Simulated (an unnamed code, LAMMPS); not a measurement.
## An extra electron or hole in glassy 55SiO2-45BaO (mol %) (107 atoms)

Does an extra electron or hole in glassy 55SiO2-45BaO (mol %) (107 atoms) stay spread out, or do the atoms trap it?

Program: the unnamed code. Level of theory: Kohn-Sham DFT, RPBE, PAW (set soft_1), plane waves. Results are calculated unless marked as measured.

## (1) The structure

The cell holds 107 atoms: 23 Si, 19 Ba and 65 O. Cell: a = 12.029 Å, b = 12.029 Å, c = 12.029 Å, α = 90.0°, β = 90.0°, γ = 90.0°. 107 atoms (23 Si, 19 Ba, 65 O) placed at random at 3.99 g/cm³, melted at 4000 K for 10 ps at fixed volume with the Morse and Coulomb pair potential with partial charges (Pedone, Malavasi, Menziani, Cormack and Segre, J. Phys. Chem. B 110, 11780 (2006)). Quenched from 4000 K to 300 K at 100 K/ps and fixed volume, held 10 ps at zero pressure, then minimised at fixed cell.

What the set-up can't give: The quench rate of 100 K/ps is orders of magnitude faster than experiment, which tends to freeze in extra defects. The starting topology of bonds comes from the classical model, and needn't be the one that DFT or experiment would give. Sampling is at Γ alone, for a cell whose shortest periodic width is 12 Å. No spin–orbit coupling is included, so levels derived from the heavy atoms are approximate.

## (2) Single point at the start

The forces at the start show how far the geometry lies from a minimum of this functional.

Contents of input.yaml:

```yaml
crystal:
  lattice:
    - [12.02913, 0.0, 0.0]
    - [0.0, 12.02913, 0.0]
    - [0.0, 0.0, 12.02913]
  atoms:
    - { symbol: Si, position: [0.40289, 0.60902, 0.93524] }
    - { symbol: Si, position: [0.42338, 0.77164, 0.73377] }
    - { symbol: Si, position: [0.89248, 0.06685, 0.38925] }
    - { symbol: Si, position: [0.2729, 0.26575, 0.61609] }
    - { symbol: Si, position: [0.78274, 0.69719, 0.82496] }
    - { symbol: Si, position: [0.11263, 0.04785, 0.2556] }
    - { symbol: Si, position: [0.92286, 0.91258, 0.80455] }
    - { symbol: Si, position: [0.80106, 0.31269, 0.33544] }
    - { symbol: Si, position: [0.76545, 0.65877, 0.50432] }
    - { symbol: Si, position: [0.77555, 0.02981, 0.95871] }
    - { symbol: Si, position: [0.1743, 0.12912, 0.79303] }
    - { symbol: Si, position: [0.41353, 0.36558, 0.17418] }
    - { symbol: Si, position: [0.60372, 0.51593, 0.08806] }
    - { symbol: Si, position: [0.26463, 0.03902, 0.47619] }
    - { symbol: Si, position: [0.62908, 0.06428, 0.74852] }
    - { symbol: Si, position: [0.96079, 0.10844, 0.64024] }
    - { symbol: Si, position: [0.62057, 0.86814, 0.57669] }
    - { symbol: Si, position: [0.66054, 0.9423, 0.32986] }
    - { symbol: Si, position: [0.15563, 0.59813, 0.45668] }
    - { symbol: Si, position: [0.39936, 0.00474, 0.85014] }
    - { symbol: Si, position: [0.63316, 0.68898, 0.27898] }
    - { symbol: Si, position: [0.96762, 0.49989, 0.29743] }
    - { symbol: Si, position: [0.62114, 0.5699, 0.68295] }
    - { symbol: Ba, position: [0.95097, 0.44612, 0.60439] }
    - { symbol: Ba, position: [0.04414, 0.82316, 0.56736] }
    - { symbol: Ba, position: [0.63222, 0.20469, 0.12237] }
    - { symbol: Ba, position: [0.56765, 0.82341, 0.01703] }
    - { symbol: Ba, position: [0.37684, 0.06972, 0.19423] }
    - { symbol: Ba, position: [0.20136, 0.64861, 0.18281] }
    - { symbol: Ba, position: [0.96779, 0.24393, 0.0599] }
    - { symbol: Ba, position: [0.89392, 0.53748, 0.03044] }
    - { symbol: Ba, position: [0.50296, 0.46955, 0.42129] }
    - { symbol: Ba, position: [0.1863, 0.32607, 0.34416] }
    - { symbol: Ba, position: [0.36942, 0.77814, 0.45448] }
    - { symbol: Ba, position: [0.09166, 0.62904, 0.81626] }
    - { symbol: Ba, position: [0.31583, 0.51831, 0.66552] }
    - { symbol: Ba, position: [0.89119, 0.81212, 0.14402] }
    - { symbol: Ba, position: [0.18299, 0.87935, 0.97416] }
    - { symbol: Ba, position: [0.79702, 0.34525, 0.81897] }
    - { symbol: Ba, position: [0.47826, 0.31086, 0.83736] }
    - { symbol: Ba, position: [0.19532, 0.34883, 0.99636] }
    - { symbol: Ba, position: [0.54183, 0.17151, 0.48266] }
    - { symbol: O, position: [0.9487, 0.05524, 0.51202] }
    - { symbol: O, position: [0.31024, 0.44376, 0.17055] }
    - { symbol: O, position: [0.49299, 0.07106, 0.78063] }
    - { symbol: O, position: [0.72313, 0.55995, 0.58662] }
    - { symbol: O, position: [0.79016, 0.15872, 0.96171] }
    - { symbol: O, position: [0.3294, 0.5076, 0.8941] }
    - { symbol: O, position: [0.85707, 0.1939, 0.37694] }
    - { symbol: O, position: [0.89142, 0.66785, 0.5] }
    - { symbol: O, position: [0.69796, 0.64554, 0.38698] }
    - { symbol: O, position: [0.41772, 0.87719, 0.81863] }
    - { symbol: O, position: [0.68369, 0.00812, 0.85879] }
    - { symbol: O, position: [0.50505, 0.68735, 0.30052] }
    - { symbol: O, position: [0.50924, 0.57095, 0.00833] }
    - { symbol: O, position: [0.9026, 0.01288, 0.71704] }
    - { symbol: O, position: [0.86281, 0.59636, 0.80018] }
    - { symbol: O, position: [0.33837, 0.7008, 0.00348] }
    - { symbol: O, position: [0.08721, 0.10883, 0.69356] }
    - { symbol: O, position: [0.02775, 0.42967, 0.19894] }
    - { symbol: O, position: [0.6079, 0.46337, 0.75238] }
    - { symbol: O, position: [0.30928, 0.73934, 0.68516] }
    - { symbol: O, position: [0.37785, 0.01407, 0.41542] }
    - { symbol: O, position: [0.41879, 0.01603, 0.97907] }
    - { symbol: O, position: [0.40956, 0.28904, 0.28281] }
    - { symbol: O, position: [0.76137, 0.7182, 0.95305] }
    - { symbol: O, position: [0.91464, 0.6054, 0.24584] }
    - { symbol: O, position: [0.84103, 0.81066, 0.77878] }
    - { symbol: O, position: [0.68492, 0.44442, 0.01941] }
    - { symbol: O, position: [0.28009, 0.153, 0.54605] }
    - { symbol: O, position: [0.27585, 0.04151, 0.81593] }
    - { symbol: O, position: [0.41813, 0.28575, 0.0666] }
    - { symbol: O, position: [0.6538, 0.61504, 0.16775] }
    - { symbol: O, position: [0.15987, 0.94651, 0.18956] }
    - { symbol: O, position: [0.22558, 0.94171, 0.54711] }
    - { symbol: O, position: [0.13535, 0.16014, 0.18964] }
    - { symbol: O, position: [0.80386, 0.3051, 0.20504] }
    - { symbol: O, position: [0.59531, 0.03684, 0.27263] }
    [... 23 atom lines left out ...]
    - { symbol: O, position: [0.51043, 0.82012, 0.63866] }
    - { symbol: O, position: [0.04391, 0.86816, 0.79729] }
    - { symbol: O, position: [0.24925, 0.23862, 0.74873] }
    - { symbol: O, position: [0.44887, 0.6714, 0.82335] }
    - { symbol: O, position: [0.06905, 0.52349, 0.38416] }
    - { symbol: O, position: [0.91373, 0.22667, 0.64687] }
kpoints:
  mp_grid: { grid: [1, 1, 1] }
hamiltonian:
  xc: rpbe
  pseudopotentials: { kind: paw, paw: { folder: soft_1 } }
scf:
  occupations: { method: fixed }
output:
  forces: true
```

On the command line:

```bash
$ dft run input.yaml --threads 4 --pin off --max-ram 8192MiB --backend cpu --events-out ev --progress --plain --runs-dir out
```

Numbers of over 12 decimals in the logs are rounded to 6 here.

Log:

```text
[...]
Pseudopotentials: kind: paw
Pseudopotential: Si, paw, valence charge 4, recommended cutoff 420 eV (normal), soft_1/Si.paw
Pseudopotential: Ba, paw, valence charge 10, recommended cutoff 420 eV (normal), soft_1/Ba.paw
Pseudopotential: O, paw, valence charge 6, recommended cutoff 420 eV (normal), soft_1/O.paw
[... 5 lines on functional and potentials left out ...]
Crystal: 107 atoms, lattice volume = 1740.615 Å³
Basis set: ecut = 420 eV, 34049 PW (Γ), exchange–correlation on 162×162×162 points (8 copies of the dense FFT grid, shifted against one another)
Bands: 443, of which v1, the nominal top of the filled ones, is band 336 counted from 1 (335 counted from 0)
Symmetry: 1 space group operations
Space group: P1 (ITA 1), of the structure as read, at distance tolerance 1.2e-4 Å
k-points: 1
[... 10 lines on functional and potentials left out ...]
Initial density: superposition of atomic densities (chi_scale 0.1, normalization cell, long waves 99 % of neutral atoms (reshape's long-wave potential 1.99 eV rms, cloud 2.81 Å wide))
Initial wavefunctions: pseudopotential atomic-orbital guess
[...]
SCF iter   1: F=—  HF=-165088.602727 eV  |F-HF|=—  |Δ(HF+E_count)|=         —  Δρ=6.22e-2  dr2=1.27e2  ethr=3.10e-3  ⟨swp⟩=7.0  Hψ=1418  notcnv=0  defer=104
preconditioner: auto → Resta (q_TF=auto, 2.328 Å⁻¹)  ε∞=3.8  [insulator: Δε(μ)=0.536 eV  Ē_g=13.435 eV  n_scr=364 (ndim 8)  ℏωp=22.4 eV  f_vac=0.007  ε∞_Penn≈3.8]
SCF iter   2: F=—  HF=-165060.926955 eV  |F-HF|=—  |Δ(HF+E_count)|=    2.77e1  Δρ=3.34e-2  dr2=3.61e1  ethr=3.10e-3  ⟨swp⟩=4.0  Hψ=780  notcnv=0  defer=103
SCF iter   3: F=—  HF=-165053.519368 eV  |F-HF|=—  |Δ(HF+E_count)|=    7.41e0  Δρ=1.94e-2  dr2=8.23e0  ethr=3.10e-3  ⟨swp⟩=3.0  Hψ=712  notcnv=0  defer=102
automatic band count: iteration 3 solves 440 bands in place of 443: the levels show a gap, and the empty bands left out lie too high to hold charge; the band table lists the bands solved (type scf.n_extra_bands for more)
SCF iter   4: F=—  HF=-165052.294723 eV  |F-HF|=—  |Δ(HF+E_count)|=    1.22e0  Δρ=7.08e-3  dr2=8.59e-1  ethr=1.22e-3  ⟨swp⟩=3.0  Hψ=741  notcnv=0  defer=102
SCF iter   5: F=—  HF=-165052.583565 eV  |F-HF|=—  |Δ(HF+E_count)|=   2.89e-1  Δρ=5.52e-3  dr2=5.19e-1  ethr=1.28e-4  ⟨swp⟩=3.0  Hψ=709  notcnv=0  defer=102
[...]
SCF iter  14: F=—  HF=-165052.650706 eV  |F-HF|=—  |Δ(HF+E_count)|=   4.06e-7  Δρ=2.55e-6  dr2=1.02e-7  ethr=8.13e-11  ⟨swp⟩=2.0  Hψ=596  notcnv=0  defer=102
SCF iter  15: F=-165052.650706 eV  HF=-165052.650706 eV  |F-HF|=1.02e-8  |Δ(HF+E_count)|=   2.51e-8  Δρ=1.59e-6  dr2=4.48e-8  ethr=1.49e-11  ⟨swp⟩=5.0  Hψ=1169  notcnv=0
SCF 1 converged in 15 iterations: F = -165052.650706 eV  dr2 = 4.48e-8
[...]
SCF converged after 15 iterations
Free energy (F): -165052.650706 eV
Harris-Foulkes:  -165052.650706 eV  (|F-HF|=1.02e-8)
Internal energy: -165052.650706 eV  (E = F + TS)
E sigma→0 (E₀):  -165052.650706 eV
Fermi energy:    6.040519 eV
--- Per-component energies (eV) ---
[...]
Σ components = -165052.650706   (vs F -165052.650706, Δ=0.00e0)
--- Forces (eV/Å), atoms counted from 1 ---
  atom   1  Si     0.08164147     0.38696059    -0.17653146
  atom   2  Si     0.88194295     0.09751376     0.86167042
  atom   3  Si    -0.05497777     0.81072036     0.08699152
  atom   4  Si    -0.33738626    -1.02560438     0.11058522
[...]
atom 107  O     -1.42566358     3.33491420     0.23536104
  max |Σ_I F_I| component: 7.31e-5 eV/Å
```

The job ended after 12 s (4 threads of Intel Xeon 6975P-C (Granite Rapids), shared host; peak memory 2.2 GiB; 47 s of CPU time).

The r.m.s. force at the start is 1.2 eV/Å.

## (3) Relaxation

The atoms are relaxed in the fixed cell, aiming at the force tolerance of the input.

Contents of input.yaml:

```yaml
crystal:
  lattice:
    - [12.02913, 0.0, 0.0]
    - [0.0, 12.02913, 0.0]
    - [0.0, 0.0, 12.02913]
  atoms:
    [... the 107 atom lines of step 2 ...]
kpoints:
  mp_grid: { grid: [1, 1, 1] }
hamiltonian:
  xc: rpbe
  pseudopotentials: { kind: paw, paw: { folder: soft_1 } }
scf:
  occupations: { method: fixed }
output:
  forces: true
relax:
  f_tol: 0.05
  max_steps: 120
```

Log:

```text
[...]
Crystal: 107 atoms, lattice volume = 1740.615 Å³
Basis set: ecut = 420 eV, 34049 PW (Γ), exchange–correlation on 162×162×162 points (8 copies of the dense FFT grid, shifted against one another)
Bands: 443, of which v1, the nominal top of the filled ones, is band 336 counted from 1 (335 counted from 0)
Symmetry: 1 space group operations
[...]
k-points: 1
[...]
SCF iter   1: F=—  HF=-165088.602724 eV  |F-HF|=—  |Δ(HF+E_count)|=         —  Δρ=6.22e-2  dr2=1.27e2  ethr=3.10e-3  ⟨swp⟩=7.0  Hψ=1418  notcnv=0  defer=104
[...]
SCF iter   5: F=—  HF=-165052.583567 eV  |F-HF|=—  |Δ(HF+E_count)|=   2.89e-1  Δρ=5.52e-3  dr2=5.19e-1  ethr=1.28e-4  ⟨swp⟩=3.0  Hψ=709  notcnv=0  defer=102
[...]
SCF iter  11: F=—  HF=-165052.650698 eV  |F-HF|=—  |Δ(HF+E_count)|=   1.29e-4  Δρ=3.94e-5  dr2=2.34e-5  ethr=8.17e-9  ⟨swp⟩=4.0  Hψ=1286  notcnv=0
SCF iter  12: F=-165052.650705 eV  HF=-165052.650703 eV  |F-HF|=1.78e-6  |Δ(HF+E_count)|=   5.86e-6  Δρ=1.12e-5  dr2=2.22e-6  ethr=3.48e-9  ⟨swp⟩=2.0  Hψ=1390  notcnv=0
SCF 1 converged in 12 iterations: F = -165052.650705 eV  dr2 = 2.22e-6
[...]
relax step   1: F+E_penalty+E_count = -165052.65070528 eV  Δ(F+E_penalty+E_count) = +0.000e0 eV  max|allowed force component| = 3.859e0 eV/Å  Δτ_max = 0.0000 Å  (12 SCF iters, dr2 threshold 6.25e-5 eV, accepted)
[... from here on, the SCF cycles and remarks between the steps are left out ...]
relax step   2: F+E_penalty+E_count = -165057.26817897 eV  Δ(F+E_penalty+E_count) = -4.617e0 eV  max|allowed force component| = 1.936e0 eV/Å  Δτ_max = 0.1970 Å  (8 SCF iters, dr2 threshold 1.00e-4 eV, accepted)
relax step   3: F+E_penalty+E_count = -165059.27334786 eV  Δ(F+E_penalty+E_count) = -2.005e0 eV  max|allowed force component| = 9.729e-1 eV/Å  Δτ_max = 0.1944 Å  (8 SCF iters, dr2 threshold 1.00e-4 eV, accepted)
relax step   4: F+E_penalty+E_count = -165060.08656012 eV  Δ(F+E_penalty+E_count) = -8.132e-1 eV  max|allowed force component| = 5.315e-1 eV/Å  Δτ_max = 0.2000 Å  (8 SCF iters, dr2 threshold 1.00e-4 eV, accepted)
relax step   5: F+E_penalty+E_count = -165060.61537079 eV  Δ(F+E_penalty+E_count) = -5.288e-1 eV  max|allowed force component| = 2.527e-1 eV/Å  Δτ_max = 0.2000 Å  (8 SCF iters, dr2 threshold 7.13e-5 eV, accepted)
relax step   6: F+E_penalty+E_count = -165060.80687409 eV  Δ(F+E_penalty+E_count) = -1.915e-1 eV  max|allowed force component| = 2.918e-1 eV/Å  Δτ_max = 0.2000 Å  (8 SCF iters, dr2 threshold 1.44e-5 eV, accepted)
relax step   7: F+E_penalty+E_count = -165060.85270088 eV  Δ(F+E_penalty+E_count) = -4.583e-2 eV  max|allowed force component| = 4.976e-1 eV/Å  Δτ_max = 0.1757 Å  (8 SCF iters, dr2 threshold 1.92e-5 eV, accepted)
relax step   8: F+E_penalty+E_count = -165060.98947995 eV  Δ(F+E_penalty+E_count) = -1.368e-1 eV  max|allowed force component| = 2.568e-1 eV/Å  Δτ_max = 0.2000 Å  (8 SCF iters, dr2 threshold 1.00e-4 eV, accepted)
relax step   9: F+E_penalty+E_count = -165061.04601022 eV  Δ(F+E_penalty+E_count) = -5.653e-2 eV  max|allowed force component| = 2.419e-1 eV/Å  Δτ_max = 0.1182 Å  (7 SCF iters, dr2 threshold 1.76e-5 eV, accepted)
relax step  10: F+E_penalty+E_count = -165061.10168202 eV  Δ(F+E_penalty+E_count) = -5.567e-2 eV  max|allowed force component| = 4.003e-1 eV/Å  Δτ_max = 0.1334 Å  (7 SCF iters, dr2 threshold 1.56e-5 eV, accepted)
relax step  11: F+E_penalty+E_count = -165061.15668825 eV  Δ(F+E_penalty+E_count) = -5.501e-2 eV  max|allowed force component| = 4.317e-1 eV/Å  Δτ_max = 0.1044 Å  (6 SCF iters, dr2 threshold 1.00e-4 eV, accepted)
relax step  12: F+E_penalty+E_count = -165061.20980896 eV  Δ(F+E_penalty+E_count) = -5.312e-2 eV  max|allowed force component| = 3.425e-1 eV/Å  Δτ_max = 0.2000 Å  (8 SCF iters, dr2 threshold 1.00e-4 eV, accepted)
relax step  13: F+E_penalty+E_count = -165061.24551802 eV  Δ(F+E_penalty+E_count) = -3.571e-2 eV  max|allowed force component| = 1.464e-1 eV/Å  Δτ_max = 0.2000 Å  (7 SCF iters, dr2 threshold 7.38e-5 eV, accepted)
relax step  14: F+E_penalty+E_count = -165061.24965569 eV  Δ(F+E_penalty+E_count) = -4.138e-3 eV  max|allowed force component| = 1.685e-1 eV/Å  Δτ_max = 0.2000 Å  (9 SCF iters, dr2 threshold 3.92e-6 eV, accepted)
relax step  15: F+E_penalty+E_count = -165061.28578001 eV  Δ(F+E_penalty+E_count) = -3.612e-2 eV  max|allowed force component| = 8.905e-2 eV/Å  Δτ_max = 0.0842 Å  (8 SCF iters, dr2 threshold 5.19e-6 eV, accepted)
relax step  16: F+E_penalty+E_count = -165061.29124299 eV  Δ(F+E_penalty+E_count) = -5.463e-3 eV  max|allowed force component| = 2.593e-1 eV/Å  Δτ_max = 0.2000 Å  (11 SCF iters, accepted)
relax step  17: F+E_penalty+E_count = -165061.30442855 eV  Δ(F+E_penalty+E_count) = -1.319e-2 eV  max|allowed force component| = 1.307e-1 eV/Å  Δτ_max = 0.0500 Å  (6 SCF iters, dr2 threshold 1.88e-5 eV, accepted)
relax step  18: F+E_penalty+E_count = -165061.33591903 eV  Δ(F+E_penalty+E_count) = -3.149e-2 eV  max|allowed force component| = 1.207e-1 eV/Å  Δτ_max = 0.2000 Å  (8 SCF iters, dr2 threshold 4.34e-6 eV, accepted)
relax step  19: F+E_penalty+E_count = -165061.33982370 eV  Δ(F+E_penalty+E_count) = -3.905e-3 eV  max|allowed force component| = 5.557e-1 eV/Å  Δτ_max = 0.1863 Å  (8 SCF iters, dr2 threshold 3.70e-6 eV, accepted)
relax step  20: F+E_penalty+E_count = -165061.36100001 eV  Δ(F+E_penalty+E_count) = -2.118e-2 eV  max|allowed force component| = 2.627e-1 eV/Å  Δτ_max = 0.0305 Å  (5 SCF iters, dr2 threshold 1.00e-4 eV, accepted)
relax step  21: F+E_penalty+E_count = -165061.36792389 eV  Δ(F+E_penalty+E_count) = -6.924e-3 eV  max|allowed force component| = 1.459e-1 eV/Å  Δτ_max = 0.2000 Å  (7 SCF iters, dr2 threshold 1.54e-5 eV, accepted)
relax step  22: F+E_penalty+E_count = -165061.38178717 eV  Δ(F+E_penalty+E_count) = -1.386e-2 eV  max|allowed force component| = 6.690e-2 eV/Å  Δτ_max = 0.0743 Å  (7 SCF iters, dr2 threshold 4.75e-6 eV, accepted)
relax step  23: F+E_penalty+E_count = -165061.38436473 eV  Δ(F+E_penalty+E_count) = -2.578e-3 eV  max|allowed force component| = 5.646e-2 eV/Å  Δτ_max = 0.0533 Å  (9 SCF iters, accepted)
relax step  24: F+E_penalty+E_count = -165061.38608407 eV  Δ(F+E_penalty+E_count) = -1.719e-3 eV  max|allowed force component| = 4.627e-2 eV/Å  Δτ_max = 0.0203 Å  (8 SCF iters, accepted)
SCF converged after 8 iterations
Free energy (F): -165061.386084 eV
[...]
Internal energy: -165061.386084 eV  (E = F + TS)
E sigma→0 (E₀):  -165061.386084 eV
Fermi energy:    6.128352 eV
[...]
Σ components = -165061.386084   (vs F -165061.386084, Δ=0.00e0)
--- Forces (eV/Å), atoms counted from 1 ---
  atom   1  Si    -0.00457371    -0.00971557    -0.00038485
  atom   2  Si    -0.01847118     0.00416487     0.00533398
  atom   3  Si    -0.00045047    -0.00296499     0.00819820
  atom   4  Si     0.00839647     0.00150358     0.00384556
[...]
atom 107  O      0.00167770    -0.00037526    -0.00159118
  max |Σ_I F_I| component: 4.26e-5 eV/Å
--- Relaxed structure (24 steps of the walk, 24 accepted, 0 SCFs on fresh bases) ---
  F+E_penalty+E_count = -165061.38608407 eV   max|allowed force component| = 4.627e-2 eV/Å
  atoms:
    - { symbol: Si, position: [0.372697, 0.629347, 0.931848] }
    - { symbol: Si, position: [0.425354, 0.774497, 0.728168] }
    - { symbol: Si, position: [0.890239, 0.058489, 0.374889] }
    - { symbol: Si, position: [0.287778, 0.264160, 0.620305] }
[...]
- { symbol: O, position: [0.932499, 0.233110, 0.620229] }
```

It took 3.1 min on 4 threads; peak memory 2.2 GiB.

The relaxation converged after 24 steps, 8.74 eV below its start, with a largest force component of 0.046 eV/Å.

[end of part 1 of 4]

[Logs are printed without paths, hosts, clocks, repeated set-up lines and the standing remarks that a program may print on its own settings, such as how far it seeks lower states.]

[Hosts, paths, dates, database ids (printed as entryN), source tags and the programs' standing remarks are cut or masked in the printed files.]
